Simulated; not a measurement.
# Functionals and the couplings of TiOs (Pm-3m)

Do a meta-GGA, a Hubbard U or exact exchange strengthen the electron–phonon matrix elements of TiOs (Pm-3m)?

Main program and level: unnamed code; DFT PBEsol, scalar-relativistic, plane waves, PAW, in the first sound run; inputs show where later runs differ.

## (1) The structure

Symmetry: Pm-3m, No. 221, cubic system. The conventional cell has a = 3.080 Å, b = 3.080 Å, c = 3.080 Å, α = 90.00°, β = 90.00°, γ = 90.00°. Nearest to Ti lie 8 Os at 2.67 Å. Os has 8 Ti at 2.67 Å nearest. Farther neighbours are not listed.

## (2) Relaxing cell and atoms

The structure is brought to rest under this functional.

input.yaml

```yaml
crystal:
  lattice:
    - [3.08, 0.0, 0.0]
    - [0.0, 3.08, 0.0]
    - [0.0, 0.0, 3.08]
  atoms:
    - { symbol: Ti, position: [0.5, 0.5, 0.5] }
    - { symbol: Os, position: [0.0, 0.0, 0.0] }
kpoints:
  mp_grid: { grid: [10, 10, 10] }
hamiltonian:
  xc: pbesol
scf:
  occupations: { method: gaussian, width: 0.1 }
output:
  forces: true
  stress: true
  eigenvalues: true
relax:
  adjacent_minimum: "off"
  f_tol: 0.005
  max_steps: 80
  cell: { stress_tol: 0.05 }
```

Launch:

```sh
dft run input.yaml --threads 8 --pin off --max-ram 20480MiB --backend cpu --events-out ev --progress --plain --runs-dir out
```

Numbers of over 12 decimals in the logs are rounded to 6 here.

Log:

```text
[the first part of the log is left out]
  E_xc         = -363.631763
  E_vxc        = -407.529787  (∫ρ·V_xc dr)
  E_paw        = -9901.925383  (= ΣΔE_a)
  E_vpaw       = -381.826944  (= ΣTr[D̂ρ^β])
  E_aug_tail   = 0.000028  (compensation charges beyond the density's cutoff)
  E_ewald      = -3394.181709
  E_core_change = 0.387317  (= ΣΔE_core)
  E_smearing   = -0.001654  (= −TS)
  E_closure    = 0.000000  (closes the sum)
  Σ components = -13726.374356   (vs F -13726.374356, Δ=0.00e0)
--- Forces (eV/Å), atoms counted from 1 ---
  atom   1  Ti    -0.00000000     0.00000000    -0.00000000
  atom   2  Os     0.00000000     0.00000000    -0.00000000
  max |Σ_I F_I| component: 2.31e-29 eV/Å
--- Stress (GPa, compression-positive) ---
        0.005511       0.000000      -0.000000
        0.000000       0.005511       0.000000
       -0.000000       0.000000       0.005511
  P = ⅓ Tr σ = 0.0055 GPa (0.055 kbar)
--- Band table (eV; the first three rows and the last of 56) ---
  k-point 0: bands = ["-65.2752", "-36.0152", "-24.6435", "-24.6435", "-24.6435", "-12.2669", "-12.2669", "-12.2669", "12.0119", "15.2117", "15.2117", "19.2930", "19.2930", "19.2930", "22.5475", "22.5475", "24.4552", "24.4552"]
  k-point 1: bands = ["-65.2746", "-36.0135", "-24.6577", "-24.6416", "-24.6416", "-12.2940", "-12.2673", "-12.2673", "12.2350", "15.3175", "15.3830", "19.2519", "19.2519", "19.3756", "22.3173", "22.6281", "23.9748", "23.9748"]
  k-point 2: bands = ["-65.2730", "-36.0091", "-24.6947", "-24.6366", "-24.6366", "-12.3645", "-12.2682", "-12.2682", "12.8637", "15.6243", "15.8516", "19.1541", "19.1541", "19.6136", "21.6965", "22.8340", "23.0280", "23.0280"]
  k-point 55: bands = ["-65.2568", "-35.9439", "-24.7723", "-24.7723", "-24.7723", "-12.4890", "-12.4890", "-12.4890", "16.9108", "16.9108", "16.9108", "19.0574", "19.0574", "19.0574", "22.0280", "22.0280", "23.7528", "23.7528"]
--- Relaxed structure (4 steps of the walk, 3 accepted, 1 SCFs on fresh bases) ---
  F+E_penalty+E_count = -13726.37435581 eV   max|allowed force component| = 1.026e-29 eV/Å   (the final SCF, on the basis selected at the relaxed cell)
  cell:  # Å, volume = 28.6705 Å³
    - [3.060636, 0, 0]
    - [0, 3.060636, 0]
    - [0, 0, 3.060636]
  atoms:
    - { symbol: Ti, position: [0.500000, 0.500000, 0.500000] }
    - { symbol: Os, position: [0, 0, 0] }
```

Elapsed: 3.4 s, on 8 threads of Arm Neoverse N1, shared host; peak memory 0.37 GiB; 19 s of CPU time.

Step by step:

```csv
step,energy less that of the first step (eV),largest force component (eV/Å),pressure (GPa),volume (Å³)
1,0.0000,0.0000,-4.83,29.22
2,0.0044,0.0000,6.53,28.01
3,-0.0085,0.0000,-0.20,28.69
4,-0.0085,0.0000,0.00,28.67
5,-0.0084,0.0000,0.01,28.67
```

The log counts 1 steps on a newly chosen plane-wave basis, not all of them marked here; energy and pressure can jump at such steps. Relaxation step 2 was tried and not accepted.

```
conventional cell, symmetrised  before  after  change
                         a (Å)   3.080  3.061  -0.6 %
                         b (Å)   3.080  3.061  -0.6 %
                         c (Å)   3.080  3.061  -0.6 %
              volume (Å³/atom)   14.61  14.34  -1.9 %
```

The relaxed structure:

```
Ti Os
1.0
     3.06064    0.00000    0.00000
     0.00000    3.06064    0.00000
     0.00000    0.00000    3.06064
Ti Os
1 1
Direct
  0.50000 0.50000 0.50000
  0.00000 0.00000 0.00000
```

This step gave:

```
pressure          : 0.005511 GPa
volume per atom   : 14.34 Å³
metallic on mesh  : yes
gap on the k-mesh : 0 eV
```

The largest force is now zero by symmetry and the largest stress component 0.0055 GPa, small enough for phonons.

## (3) Couplings at the supercell's wavevectors: Gaussian smearing of 0.3 eV

Displaced supercells give the couplings at their own wavevectors under any functional, without linear response.

input.yaml

```yaml
crystal:
  lattice:
    - [3.0606356518, 0.0, 0.0]
    - [0.0, 3.0606356518, 0.0]
    - [0.0, 0.0, 3.0606356518]
  atoms:
    - { symbol: Ti, position: [0.5, 0.5, 0.5] }
    - { symbol: Os, position: [0.0, 0.0, 0.0] }
kpoints:
  mp_grid: { grid: [8, 8, 8] }
hamiltonian:
  xc: pbesol
scf:
  occupations: { method: gaussian, width: 0.3 }
output:
  eigenvalues: true
phonons:
  method: fd
  supercell: [2, 2, 2]
  temperatures: { t_max: 1000, t_step: 50 }
  qpath:
    path:
      - [[0.0, 0.0, 0.0], [0.0, 0.5, 0.0], [0.5, 0.5, 0.0], [0.0, 0.0, 0.0], [0.5, 0.5, 0.5], [0.0, 0.5, 0.0]]
      - [[0.5, 0.5, 0.5], [0.5, 0.5, 0.0]]
    npoints: 10
  commensurate_couplings: { mesh: [16, 16, 16] }
```

Log:

```text
[...]
Crystal: 16 atoms, lattice volume = 229.364 Å³
Basis set: ecut = 420 eV, 4457 PW (Γ), exchange–correlation on 90×90×90 points (8 copies of the dense FFT grid, shifted against one another)
Bands: 144, of which v1, the nominal top of the filled ones, is band 112 counted from 1 (111 counted from 0)
Symmetry: 384 space group operations
k-points: 10 of 64
[...]
SCF iter   1: F=—  HF=-109811.021534 eV  |F-HF|=—  |Δ(HF+E_count)|=         —  Δρ=1.06e-7  dr2=3.29e-11  ethr=1.00e-12  ⟨swp⟩=2.9  Hψ=3675  notcnv=0
[...]
SCF iter   2: F=-109811.021534 eV  HF=-109811.021534 eV  |F-HF|=2.91e-11  |Δ(HF+E_count)|=    0.00e0  Δρ=5.59e-8  dr2=8.01e-12  ethr=1.00e-12  ⟨swp⟩=3.1  Hψ=2827  notcnv=0
SCF 1 converged in 2 iterations: F = -109811.021534 eV  dr2 = 8.01e-12
[...]
Crystal: 2 atoms, lattice volume = 28.670 Å³
Basis set: ecut = 420 eV, 587 PW (Γ), exchange–correlation on 48×48×48 points (8 copies of the dense FFT grid, shifted against one another)
Bands: 18, of which v1, the nominal top of the filled ones, is band 14 counted from 1 (13 counted from 0)
Symmetry: 48 space group operations
k-points: 35 of 512
[...]
SCF iter   1: F=—  HF=-13726.378763 eV  |F-HF|=—  |Δ(HF+E_count)|=         —  Δρ=5.94e-3  dr2=8.77e-3  ethr=1.77e-3  ⟨swp⟩=3.7  Hψ=2322  notcnv=0
[...]
SCF iter   7: F=-13726.377692 eV  HF=-13726.377692 eV  |F-HF|=7.28e-12  |Δ(HF+E_count)|=  3.64e-12  Δρ=2.23e-7  dr2=1.11e-11  ethr=1.00e-12  ⟨swp⟩=1.1  Hψ=1849  notcnv=0
SCF 2 converged in 7 iterations: F = -13726.377692 eV  dr2 = 1.11e-11
[...]
NSCF: frozen V_eff on 165 k-points
[...]
iter 1 solved again at ethr=7.34e-10 eV; its pass at ethr=3.10e-3 eV (dr2=2.06e-7 eV) is discarded
[...]
SCF iter   6: F=-13726.377692 eV  HF=-13726.377692 eV  |F-HF|=1.82e-12  |Δ(HF+E_count)|=  1.82e-12  Δρ=6.55e-9  dr2=6.74e-15  ethr=1.00e-12  ⟨swp⟩=1.0  Hψ=1400  notcnv=0
SCF 3 converged in 6 iterations: F = -13726.377692 eV  dr2 = 6.74e-15
phonons: the bands overlap, so this run is a metal and interpolates without the dipole-dipole term. If the crystal is really an insulator or semiconductor, its LO-TO splitting is missing
Symmetry: 6 space group operations
k-points: 13 of 64 (time reversal used)
[...]
SCF iter   7: F=-109811.021481 eV  HF=-109811.021481 eV  |F-HF|=1.46e-11  |Δ(HF+E_count)|=    0.00e0  Δρ=2.22e-8  dr2=9.90e-13  ethr=1.00e-12  ⟨swp⟩=5.3  Hψ=6206  notcnv=0
SCF 4 converged in 7 iterations: F = -109811.021481 eV  dr2 = 9.90e-13
[...]
Symmetry: 4 space group operations
k-points: 21 of 64 (time reversal used)
[...]
SCF iter   8: F=-109811.021492 eV  HF=-109811.021492 eV  |F-HF|=4.37e-11  |Δ(HF+E_count)|=  1.46e-11  Δρ=1.33e-8  dr2=4.93e-13  ethr=1.00e-12  ⟨swp⟩=5.2  Hψ=9894  notcnv=0
SCF 5 converged in 8 iterations: F = -109811.021492 eV  dr2 = 4.93e-13
[...]
SCF converged after 2 iterations
Free energy (F): -109811.021534 eV
[...]
Internal energy: -109810.841648 eV  (E = F + TS)
E sigma→0 (E₀):  -109810.931591 eV
Entropy (-TS):   -0.179886 eV (-11.243 meV/atom)
Fermi energy:    20.740026 eV
[...]
--- Band table (eV; the first three rows and the last of 10) ---
  k-point 0: bands = [... 108 lower, 20.5506, 21.3152, 21.3152, 21.3152, 21.3152, 21.3152, 21.3152, 21.5880, ... 28 higher]
  k-point 1: bands = [... 108 lower, 20.2648, 20.5767, 20.5767, 20.8182, 20.8182, 20.9932, 20.9932, 21.3882, ... 28 higher]
  k-point 2: bands = [... 108 lower, 20.0290, 20.0290, 20.0290, 20.0290, 21.2944, 21.2944, 21.5642, 21.5642, ... 28 higher]
  k-point 9: bands = [... 108 lower, 17.8387, 17.8387, 17.8387, 17.8387, 22.5303, 22.5303, 22.5303, 22.5303, ... 28 higher]
--- Phonons: 2 displaced members + reference (amplitude 0.0025 Å, Σ member SCF iterations 15) ---
  symmetry images taken by strict's conditions (phonons.symmetry_images: auto; settled by the electron–phonon couplings asked for (phonons.commensurate_couplings))
  ASR residual: 2.170e-4 → 0.000e0 eV/Å²; symmetrization residual: 1.350e-5 eV/Å²
  largest component of a force at the reference: 5.5e-28 eV/Å
  ASR residual per site (eV/Å²): 1.04e-4 2.17e-4
  Γ frequencies (cm⁻¹): 0.00 0.00 0.00 233.25 233.25 233.25
  density of states and harmonic sums: on the 20×20×20 q-mesh, interpolated from the force constants of a 2×2×2 supercell (no non-analytic term)
  largest difference from the sums on the solved wave vectors: F 6.37e-2 eV, S 9.60e-5 and C_V 3.23e-5 eV/K
  zero-point energy: 0.078948 eV/cell   skipped modes (ω ≤ 0): 3   left out of the sums: 6.25e-5 of the cell's modes: C_V's classical limit lies that fraction below 3 k_B per atom; for a crystal, a wire or a layer, F and S can be off by more, and a phonons.interpolated_qmesh denser along its periods is the remedy for the sampling
--- Electron–phonon couplings at the supercell's wavevectors ---
  state of the undisplaced supercell: not shown to be the lowest
  width 0.196 eV: 0.2404 states/eV per spin and cell of the deck; 1.0 effective pairs of levels carry the sum of the wavevector with the fewest (too few for a mean over the Fermi surface: type a denser kpoints.mp_grid, or phonons.commensurate_couplings.mesh where the run serves it)
[...]
the sum of the mean-square elements of a wavevector's modes changes by up to 63716 % from one width to the next
  largest symmetry spillage (the part of a state that a symmetry operation carries out of the states read, times the state's relative weight): 2.3e-15; largest part of a state at the Fermi level at other wavevectors: 3.8e-15; largest part that the displaced supercells' bands leave out of one (if empty, times its weight): 2.7e-6; largest element of a rigid motion over the largest of one site's: 1.1e-15
--- Electron–phonon couplings at the supercell's wavevectors, on the mesh [16, 16, 16] ---
  state of the deck's cell: not shown to be the lowest (behind its own solve no lower one is searched for)
  the Fermi level of this mesh's own levels, counted from the SCF's: -0.0871 eV
[...]
```

The job ended after 34 s (8 threads; peak memory 1.8 GiB; 4 min of CPU time).

The column dr2 measures how far the density is from self-consistency, as an energy; F and HF (Harris–Foulkes) agree once it is small.

This step gave:

```yaml
zero_point_energy: 0.07895 eV/cell
share_of_imaginary_modes_in_the_plain_interpolation_between_solved_wavevectors: 0
highest_frequency_solved_or_plainly_interpolated: 398.5 cm⁻¹
debye_temperature_second_moment: 418 K
```

At the supercell's wavevectors; few wavevectors, no converged lambda. Couplings at the supercell's wavevectors:

| channel | q1 | q2 | q3 | star | mode | omega (meV) | lambda, width 0.196 eV | lambda, width 0.393 eV | <D²> (eV/Å)², width 0.196 eV | <D²> (eV/Å)², width 0.393 eV |
| --- | --- | --- | --- | --- | --- | --- | --- | --- | --- | --- |
| 1 | 0 | 0 | 0 | 1 | 4 | 28.92 | 4.91e-5 | 0.02026 | 3.09e-4 | 0.197 |
| 1 | 0 | 0 | 0 | 1 | 5 | 28.92 | 4.91e-5 | 0.02026 | 3.09e-4 | 0.197 |
| 1 | 0 | 0 | 0 | 1 | 6 | 28.92 | 4.91e-5 | 0.02026 | 3.09e-4 | 0.197 |
| 1 | 0 | 0 | 0.5 | 3 | 1 | 17.43 | 4.17e-4 | 0.0016 | 0.0124 | 0.03839 |
| 1 | 0 | 0 | 0.5 | 3 | 2 | 17.43 | 4.17e-4 | 0.0016 | 0.0124 | 0.03839 |
| 1 | 0 | 0 | 0.5 | 3 | 3 | 21.89 | 0.06101 | 0.03823 | 2.862 | 1.446 |
| 1 | 0 | 0 | 0.5 | 3 | 4 | 25.57 | 0.01974 | 0.0447 | 0.318 | 0.5807 |
| 1 | 0 | 0 | 0.5 | 3 | 5 | 25.57 | 0.01974 | 0.0447 | 0.318 | 0.5807 |
| 1 | 0 | 0 | 0.5 | 3 | 6 | 49.4 | 0.008269 | 0.01023 | 0.4972 | 0.496 |
| 1 | 0 | 0.5 | 0.5 | 3 | 1 | 17.58 | 8.74e-4 | 0.03119 | 0.01349 | 0.6316 |
| 1 | 0 | 0.5 | 0.5 | 3 | 2 | 19.98 | 0.02552 | 0.02164 | 0.4333 | 0.4817 |
| 1 | 0 | 0.5 | 0.5 | 3 | 3 | 19.98 | 0.02552 | 0.02164 | 0.4333 | 0.4817 |
| 1 | 0 | 0.5 | 0.5 | 3 | 4 | 27.59 | 0.05391 | 0.06776 | 0.5161 | 0.8507 |
| 1 | 0 | 0.5 | 0.5 | 3 | 5 | 38.83 | 0.01613 | 0.01085 | 0.3199 | 0.2823 |
| 1 | 0 | 0.5 | 0.5 | 3 | 6 | 38.83 | 0.01613 | 0.01085 | 0.3199 | 0.2823 |
| 1 | 0.5 | 0.5 | 0.5 | 1 | 1 | 22.74 | 0.001208 | 0.0231 | 0.02845 | 0.6107 |
| 1 | 0.5 | 0.5 | 0.5 | 1 | 2 | 22.74 | 0.001208 | 0.0231 | 0.02845 | 0.6107 |
| 1 | 0.5 | 0.5 | 0.5 | 1 | 3 | 22.74 | 0.001208 | 0.0231 | 0.02845 | 0.6107 |
| 1 | 0.5 | 0.5 | 0.5 | 1 | 4 | 37.2 | 0.1431 | 0.1064 | 2.269 | 1.893 |
| 1 | 0.5 | 0.5 | 0.5 | 1 | 5 | 37.2 | 0.1431 | 0.1064 | 2.269 | 1.893 |
| 1 | 0.5 | 0.5 | 0.5 | 1 | 6 | 37.2 | 0.1431 | 0.1064 | 2.269 | 1.893 |

At the supercell's wavevectors; few wavevectors, no converged lambda. The same on a denser k mesh:

```
channel   q1   q2   q3  star  mode  omega (meV)  lambda, width 0.196 eV  lambda, width 0.393 eV  <D²> (eV/Å)², width 0.196 eV  <D²> (eV/Å)², width 0.393 eV
      1    0    0    0     1     4        28.92                0.004614                 0.01352                       0.02267                        0.1204
      1    0    0    0     1     5        28.92                0.004614                 0.01352                       0.02267                        0.1204
      1    0    0    0     1     6        28.92                0.004614                 0.01352                       0.02267                        0.1204
      1    0    0  0.5     3     1        17.43                0.003145                0.009077                       0.07612                        0.2106
      1    0    0  0.5     3     2        17.43                0.003145                0.009077                       0.07612                        0.2106
      1    0    0  0.5     3     3        21.89                 0.04038                 0.02423                         1.541                        0.8869
      1    0    0  0.5     3     4        25.57                 0.03535                  0.0535                        0.4633                        0.6722
      1    0    0  0.5     3     5        25.57                 0.03535                  0.0535                        0.4633                        0.6722
      1    0    0  0.5     3     6         49.4                0.007844                0.007555                        0.3837                        0.3544
      1    0  0.5  0.5     3     1        17.58                 0.02755                 0.05257                        0.3181                         1.031
      1    0  0.5  0.5     3     2        19.98                 0.04468                 0.02596                        0.5672                        0.5598
      1    0  0.5  0.5     3     3        19.98                 0.04468                 0.02596                        0.5672                        0.5598
      1    0  0.5  0.5     3     4        27.59                 0.02647                 0.04909                        0.1894                        0.5971
      1    0  0.5  0.5     3     5        38.83                 0.01507                0.009271                        0.2235                        0.2336
      1    0  0.5  0.5     3     6        38.83                 0.01507                0.009271                        0.2235                        0.2336
      1  0.5  0.5  0.5     1     1        22.74                 0.01165                 0.05664                        0.2839                         1.382
      1  0.5  0.5  0.5     1     2        22.74                 0.01165                 0.05664                        0.2839                         1.382
      1  0.5  0.5  0.5     1     3        22.74                 0.01165                 0.05664                        0.2839                         1.382
      1  0.5  0.5  0.5     1     4         37.2                 0.09668                 0.06292                         1.585                         1.033
      1  0.5  0.5  0.5     1     5         37.2                 0.09668                 0.06292                         1.585                         1.033
      1  0.5  0.5  0.5     1     6         37.2                 0.09668                 0.06292                         1.585                         1.033
```

Among the solved wavevectors the lowest mode, translations apart, is 141 cm⁻¹, so these are real on this k mesh.

(Part 1 of 3 ends here.)

[Logs are printed without paths, hosts, clocks, repeated set-up lines and the standing remarks that a program may print on its own settings, such as how far it seeks lower states.]

[Hosts, paths, dates, database ids (printed as entryN), source tags and the programs' standing remarks are cut or masked in the printed files.]
